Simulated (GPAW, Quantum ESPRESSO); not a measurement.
# Ti K-edge XANES of LaTiO3 (Pm-3m), part 3 of 4

Do two independent programs agree on the Ti K edge of LaTiO3 (Pm-3m)? The same cell and functional are run with XSpectra and with GPAW.

Quantum ESPRESSO 7.5 and GPAW 26.7.0; core-hole supercells, plane-wave PAW LDA.

So far. Step 8 (Spectrum with XCH, Ti atom 2 (Quantum ESPRESSO)): The total-energy difference is 4971.74 eV. One term is added: -22.68 eV, since the hole is spin-paired here and a spin-polarised one costs that much less in the free atom (computed apart). The photon energy is then 4949.06 eV. The tabulated edge of the element is 4966 eV. The functional leaves an error in such absolute values: in the free atom LDA prices this hole 13.2 eV below PBE (computed apart), and PBE is itself good to a few eV.

**9. Another broadening**

Level of this step: X-ray absorption near-edge structure, plane-wave PAW LDA, one-electron final states by a Lanczos continued fraction (Quantum ESPRESSO).

The final state's lifetime shortens with energy, so measured features broaden above the edge; the saved Lanczos coefficients are redrawn with a width that grows.

xspectra_plot.in reads:

```
&input_xspectra
   calculation='xanes_dipole', edge='K'
   prefix='x', outdir='tmp', xiabs=2, xe0=13.4121
   xonly_plot=.true., x_save_file='xanes.sav'
   xniter=3000, xcheck_conv=20, xerror=0.005
   xcoordcrys=.false., xepsilon(1)=1, xepsilon(2)=0, xepsilon(3)=0
/
&plot
   xnepoint=352, xemin=-10, xemax=45, terminator=.true., cut_occ_states=.true.
   gamma_mode='variable', gamma_energy(1)=4, gamma_energy(2)=25, gamma_value(1)=0.47, gamma_value(2)=4
/
&pseudos
   filecore='../Ti.wfc'
/
&cut_occ
   cut_desmooth=0.1, cut_stepl=0.05, cut_stepu=0.05, cut_ierror=1e-5
/
6 6 6 0 0 0
```

Run with:

```sh
OMP_NUM_THREADS=1 xspectra.x -in xspectra_plot.in > xspectra_plot.out
```

Numbers of over 12 decimals in the logs are rounded to 6 here.

What it wrote:

```text
     [... banner and references ...]
Reading input_file
     -------------------------------------------------------------------------

     calculation: xanes_dipole

     xonly_plot: TRUE
        => only the spectrum plot

     main plot parameters:
        cut_occ_states: TRUE
        gamma_mode:  variable
        -> first, constant up to point ( 4.00, 0.47) [eV]
        -> then, linear up to point (25.00, 4.00) [eV]
        -> finally, constant up to xemax
        xemin [eV]: -10.00
        xemax [eV]:  45.00
        xnepoint:  352
[...]
xemin [eV]: -10.00
        xemax [eV]:  45.00
        xnepoint:  352
        energy-dependent broadening parameter:
         -> first, constant up to point ( 4.00, 0.47) [eV]
         -> then, linear up to point (25.00, 4.00) [eV]
         -> finally, constant up to xemax
        Core level energy [eV]:  -4966.
         (from electron binding energy of neutral atoms in X-ray data booklet)

     Cross-section successfully written in xanes.dat

     -------------------------------------------------------------------------
                                END JOB XSpectra
     -------------------------------------------------------------------------
[key lines of the parts left out:]
Fermi level [eV]:  13.7769
```

Elapsed: 3.8 s, on 1 MPI rank of Arm Neoverse N1, shared host; peak memory 0.05 GiB.

With a Lorentzian half width 0.47 eV up to 4 eV, rising linearly to 4 eV at 25 eV, the maxima are 4.4 eV (0.38), 14.1 eV (1.93) and 22.1 eV (1.93).

**10. The field without a hole (GPAW)**

The second program starts from its own ground state, on the same cell and functional.

scf.py reads:

```python
import numpy as np
from ase import Atoms
from ase.parallel import parprint, paropen
from gpaw import GPAW, PW, FermiDirac, Mixer, MixerDif, setup_paths
from gpaw.test import gen
setup_paths.insert(0, '.')
gen('Ti', name='nch1s', xcname='LDA', corehole=(1, 0, 0), write_xml=True)
from gpaw.mpi import world
world.barrier()

atoms = Atoms('LaTiO3',
    cell=[[3.92, 0, 0],
     [0, 3.92, 0],
     [0, 0, 3.92]],
    scaled_positions=[[0, 0, 0],
     [0.5, 0.5, 0.5],
     [0.5, 0, 0.5],
     [0, 0.5, 0.5],
     [0.5, 0.5, 0]],
    pbc=True)
atoms.calc = calc = GPAW(legacy_gpaw=True, mode=PW(500), xc='LDA', setups={1: 'nch1s'},
    kpts={'size': (6, 6, 6), 'gamma': True}, occupations=FermiDirac(0.05),
    charge=0, mixer=Mixer(0.1, 5, 50), maxiter=150,
    convergence={'density': 0.0001}, txt='scf.txt')
energy = atoms.get_potential_energy() + calc.get_reference_energy()
ef = calc.get_fermi_level()
out = dict(energy=energy, fermi=ef, forces=atoms.get_forces().tolist())
parprint(f'all-electron energy {energy:.4f} eV, Fermi level {ef:.4f} eV')
ev = np.array([[calc.get_eigenvalues(k, s) for k in range(len(calc.get_ibz_k_points()))] for s in range(calc.get_number_of_spins())])
out['homo'], out['lumo'], out['counts'] = ev[ev < ef].max(), ev[ev > ef].min(), sorted(set((ev < ef).sum((0, 2)).tolist()))
out['filled'] = (ev[:, 0] < ef).sum(1).tolist()
import json
with paropen('out.json', 'w') as f:
    json.dump(out, f)
```

Run with:

```sh
OMP_NUM_THREADS=1 mpirun -n 4 gpaw python scf.py
```

What it wrote:

```text
Input parameters:
  convergence: {density: 0.0001}
  kpts: {gamma: True,
         size: (6, 6, 6)}
  maxiter: 150
  mixer: {backend: pulay,
          beta: 0.1,
          method: separate,
          nmaxold: 5,
          weight: 50}
  mode: {ecut: 500.0,
         name: pw}
  occupations: {fixmagmom: False,
                name: fermi-dirac,
                width: 0.05}
  setups: {1: nch1s}

Initialize ...

[...]
4s(2) :    -0.168799     0.990650
3p(6) :    -1.425558     0.436626
4p(0) :    -0.056429     0.981035
3d(2) :    -0.164024     0.588737
*d    :     0.835976
--------------------------------

Diagonalizing with gridspacing h=0.050

state   all-electron     PAW
-------------------------------
3s:      -2.287902    -2.288205
3p:      -1.425558    -1.426242
3d:      -0.164024    -0.164519
*f:                    0.065395
-------------------------------
all-electron energy -260242.4120 eV, Fermi level 12.1273 eV
[key lines of the parts left out:]
Converged after 45 iterations.
Dipole moment: (-0.000000, -0.000000, -0.000000) |e|*Ang
Free energy:    -46.125568
Fermi level: 12.12727
```

The mesh shows no gap, so the system is treated as a metal and the core electron is put at the Fermi level (neutral cell).

**11. Spectrum without a core hole, Ti atom 2 (GPAW)**

This cheap baseline ignores the attraction of the hole: it shows the absorber's empty states as they are in the ground state. The data set with a hole of occupation 0 only carries the core orbital.

xas.py reads:

```python
import numpy as np
from ase import Atoms
from ase.parallel import parprint, paropen
from gpaw import GPAW, PW, FermiDirac, Mixer, MixerDif, setup_paths
from gpaw.test import gen
setup_paths.insert(0, '.')
gen('Ti', name='nch1s', xcname='LDA', corehole=(1, 0, 0), write_xml=True)
from gpaw.mpi import world
world.barrier()

atoms = Atoms('LaTiO3',
    cell=[[3.92, 0, 0],
     [0, 3.92, 0],
     [0, 0, 3.92]],
    scaled_positions=[[0, 0, 0],
     [0.5, 0.5, 0.5],
     [0.5, 0, 0.5],
     [0, 0.5, 0.5],
     [0.5, 0.5, 0]],
    pbc=True)
atoms.calc = calc = GPAW(legacy_gpaw=True, mode=PW(500), xc='LDA', setups={1: 'nch1s'},
    kpts={'size': (9, 9, 9), 'gamma': True}, occupations=FermiDirac(0.1),
    charge=0, mixer=Mixer(0.1, 5, 50), maxiter=150,
    convergence={'density': 0.0001}, txt='scf.txt')
energy = atoms.get_potential_energy() + calc.get_reference_energy()
ef = calc.get_fermi_level()
out = dict(energy=energy, fermi=ef, forces=atoms.get_forces().tolist())
parprint(f'all-electron energy {energy:.4f} eV, Fermi level {ef:.4f} eV')
ev = np.array([[calc.get_eigenvalues(k, s) for k in range(len(calc.get_ibz_k_points()))] for s in range(calc.get_number_of_spins())])
out['homo'], out['lumo'], out['counts'] = ev[ev < ef].max(), ev[ev > ef].min(), sorted(set((ev < ef).sum((0, 2)).tolist()))
out['filled'] = (ev[:, 0] < ef).sum(1).tolist()

from ase.units import Ha
from gpaw.xas import dipole_matrix_elements
nb = int(calc.get_number_of_electrons() / 2) + 49
top, nb = nb, nb + 8 + nb // 12
nscf = calc.fixed_density(kpts={'size': (8, 8, 8), 'gamma': True}, nbands=nb,
    convergence={'bands': top, 'eigenstates': 1e-5}, maxiter=60, txt='nscf.txt')
cell = atoms.cell.array
ops = [cell.T @ U.T @ np.linalg.inv(cell.T) for U in nscf.wfs.kd.symmetry.op_scc]
E = np.arange(-25, 34, 0.1)
fwhm = np.interp(E, [4, 25], [0.94, 3.5])
Y, X, zero, highest = 0, 0, 1e9, 1e9
for spin in range(nscf.get_number_of_spins()):
    wfs = nscf.wfs
    A = dipole_matrix_elements(wfs.setups[1])
    eps = np.zeros((wfs.kd.nibzkpts, nb))
    d = np.zeros((3, A.shape[1], wfs.kd.nibzkpts, nb), complex)
    for kpt in wfs.kpt_u:
        if kpt.s == spin and 1 in kpt.P_ani:
            eps[kpt.k] = kpt.eps_n * Ha
            d[:, :, kpt.k] = (kpt.weight * wfs.nspins / 2) ** 0.5 * np.inner(A, kpt.P_ani[1])
    world.sum(eps)
    world.sum(d)
    T = np.einsum('amkn,bmkn->abkn', d, d.conj()).real
    T = sum(np.einsum('ai,ijkn,bj->abkn', R, T, R) for R in ops) / len(ops)
    empty = eps > ef
    zero, highest = min(zero, eps[empty].min()), min(highest, eps[:, top - 1].min())
    lines = [(eps, T, empty)] if spin == 0 else lines + [(eps, T, empty)]
for eps, T, empty in lines:
    f = np.einsum('aakn->akn', T).reshape(3, -1)
    x = eps.ravel() - zero
    w = np.interp(x, E, fwhm) / 2.35482
    g = np.exp(-0.5 * ((E[:, None] - x) / w) ** 2) / (w * (2 * np.pi) ** 0.5)
    Y = Y + (f * empty.ravel()) @ g.T
    X = X + (f * ~empty.ravel()) @ g.T
out.update(E=E.round(2).tolist(), xas=Y.tolist(), xes=X.tolist(), zero=zero, valid=highest - zero, nk=len(eps), nb=nb)
for i in range(0, len(E), 10):
    parprint(f'{E[i]:7.2f}', *(f'{v:10.3e}' for v in Y[:, i]))
import json
with paropen('out.json', 'w') as f:
    json.dump(out, f)
```

Run with:

```sh
OMP_NUM_THREADS=1 mpirun -n 4 gpaw python xas.py
```

What it wrote:

```text
Input parameters:
  convergence: {density: 0.0001}
  kpts: {gamma: True,
         size: (9, 9, 9)}
  maxiter: 150
  mixer: {backend: pulay,
          beta: 0.1,
          method: separate,
          nmaxold: 5,
          weight: 50}
  mode: {ecut: 500.0,
         name: pw}
  occupations: {fixmagmom: False,
                name: fermi-dirac,
                width: 0.1}
  setups: {1: nch1s}

Initialize ...

[...]
*d    :     0.835976
--------------------------------

Diagonalizing with gridspacing h=0.050

state   all-electron     PAW
-------------------------------
3s:      -2.287902    -2.288205
3p:      -1.425558    -1.426242
3d:      -0.164024    -0.164519
*f:                    0.065395
-------------------------------
all-electron energy -260242.4128 eV, Fermi level 12.2088 eV
[...]
32.00  7.124e-07  7.124e-07  7.124e-07
  33.00  6.816e-07  6.816e-07  6.816e-07
[key lines of the parts left out:]
Converged after 42 iterations.
Dipole moment: (-0.000000, -0.000000, -0.000000) |e|*Ang
Free energy:    -46.152432
Fermi level: 12.20879
```

The Ti K spectrum, Ti atom 2, no core hole (energy from the lowest empty level; intensity scaled to a mean of 1 over the first 20 eV):

```tsv
E (eV)	intensity
-2.00	0.00
-1.25	0.00
-0.50	0.00
0.25	0.03
1.00	0.08
1.75	0.10
2.50	0.23
3.25	0.36
4.00	0.36
4.75	0.32
5.50	0.19
6.25	0.08
7.00	0.06
7.75	0.09
8.50	0.11
9.25	0.17
10.00	0.41
10.75	0.96
11.50	1.80
12.25	2.40
13.00	2.47
13.75	2.38
14.50	2.21
15.25	1.97
16.00	1.83
16.75	1.79
17.50	1.71
18.25	1.58
19.00	1.56
19.75	1.70
20.50	1.86
21.25	1.93
22.00	1.90
22.75	1.86
23.50	1.84
24.25	1.83
25.00	1.81
25.75	1.80
26.50	1.79
27.25	1.80
28.00	1.82
28.75	1.84
```

Main maxima below 28 eV (height): 4.2 eV (0.37), 12.7 eV (2.48) and 21.3 eV (1.93). A K edge sees empty p states. The first eV above the zero hold little dipole weight, as the lowest empty bands are of d character; the main edge, of 4p character, rises through 0.6 near 10 eV above the zero.

The same matrix elements for filled bands give the Ti K emission of Ti atom 2 (ground-state approximation; energy from the lowest empty level, largest value 1):

```tsv
E (eV)	emission
-24.00	0.00
-23.25	0.00
-22.50	0.00
-21.75	0.00
-21.00	0.09
-20.25	0.48
-19.50	0.85
-18.75	0.10
-18.00	0.02
-17.25	0.08
-16.50	0.03
-15.75	0.00
-15.00	0.00
-14.25	0.00
-13.50	0.00
-12.75	0.00
-12.00	0.00
-11.25	0.00
-10.50	0.00
-9.75	0.00
-9.00	0.00
-8.25	0.05
-7.50	0.28
-6.75	0.90
-6.00	0.59
-5.25	0.34
-4.50	0.37
-3.75	0.10
-3.00	0.00
-2.25	0.00
-1.50	0.00
-0.75	0.00
0.00	0.00
0.75	0.00
1.50	0.00
2.25	0.00
3.00	0.00
```

Emission maxima: -19.6 eV (0.92), -17.2 eV (0.09), -6.6 eV (1.00) and -4.8 eV (0.39).

**12. Reference energy of the supercell (GPAW)**

Total energies of two programs can't be mixed, so the cell and mesh of GPAW's hole run get a reference energy of their own.

scf.py: that of step 10 with these lines changed.

```diff
@@ -10,9 +10,14 @@
 
-atoms = Atoms('LaTiO3',
-    cell=[[3.92, 0, 0],
-     [0, 3.92, 0],
-     [0, 0, 3.92]],
+atoms = Atoms('La2Ti2O6',
+    cell=[[3.92, 0, 3.92],
+     [0, 3.92, 3.92],
+     [-3.92, 0, 3.92]],
     scaled_positions=[[0, 0, 0],
+     [0.5, 0, 0.5],
+     [0.25, 0.5, 0.75],
+     [0.75, 0.5, 0.25],
+     [0.5, 0, 0],
+     [0, 0, 0.5],
+     [0, 0.5, 0],
      [0.5, 0.5, 0.5],
-     [0.5, 0, 0.5],
      [0, 0.5, 0.5],
@@ -20,4 +25,4 @@
     pbc=True)
-atoms.calc = calc = GPAW(legacy_gpaw=True, mode=PW(500), xc='LDA', setups={1: 'nch1s'},
-    kpts={'size': (6, 6, 6), 'gamma': True}, occupations=FermiDirac(0.05),
+atoms.calc = calc = GPAW(legacy_gpaw=True, mode=PW(500), xc='LDA', setups={2: 'nch1s'},
+    kpts={'size': (6, 6, 6), 'gamma': True}, occupations=FermiDirac(0.1),
     charge=0, mixer=Mixer(0.1, 5, 50), maxiter=150,
```

Run with:

```sh
OMP_NUM_THREADS=1 mpirun -n 4 gpaw python scf.py
```

What it wrote:

```text
Input parameters:
  convergence: {density: 0.0001}
  kpts: {gamma: True,
         size: (6, 6, 6)}
  maxiter: 150
  mixer: {backend: pulay,
          beta: 0.1,
          method: separate,
          nmaxold: 5,
          weight: 50}
  mode: {ecut: 500.0,
         name: pw}
  occupations: {fixmagmom: False,
                name: fermi-dirac,
                width: 0.1}
  setups: {2: nch1s}

Initialize ...

[...]
4s(2) :    -0.168799     0.990650
3p(6) :    -1.425558     0.436626
4p(0) :    -0.056429     0.981035
3d(2) :    -0.164024     0.588737
*d    :     0.835976
--------------------------------

Diagonalizing with gridspacing h=0.050

state   all-electron     PAW
-------------------------------
3s:      -2.287902    -2.288205
3p:      -1.425558    -1.426242
3d:      -0.164024    -0.164519
*f:                    0.065395
-------------------------------
all-electron energy -520484.8473 eV, Fermi level 12.2095 eV
[key lines of the parts left out:]
Converged after 48 iterations.
Dipole moment: (0.000000, -0.000000, -0.000000) |e|*Ang
Free energy:    -92.321002
Fermi level: 12.20954
```

Reference energy: -520484.847 eV with the cores included.

(Part 3 of 4 ends here.)

[Banner, clock and machine lines of the logs are left out without a mark of their own.]

[Logs are printed without paths, hosts, clocks, repeated set-up lines and the standing remarks that a program may print on its own settings, such as how far it seeks lower states.]

[Hosts, paths, dates, database ids (printed as entryN), source tags and the programs' standing remarks are cut or masked in the printed files.]

[Lists of maxima count a maximum above −3 eV only where it reaches 4 % of the highest in the window and stands out from its surroundings by 2 % of it (1.5 % where it reaches 55 %); shoulders and weaker maxima are passed over, and of the rest the first, up to two pre-edge ones and the few strongest are named.]
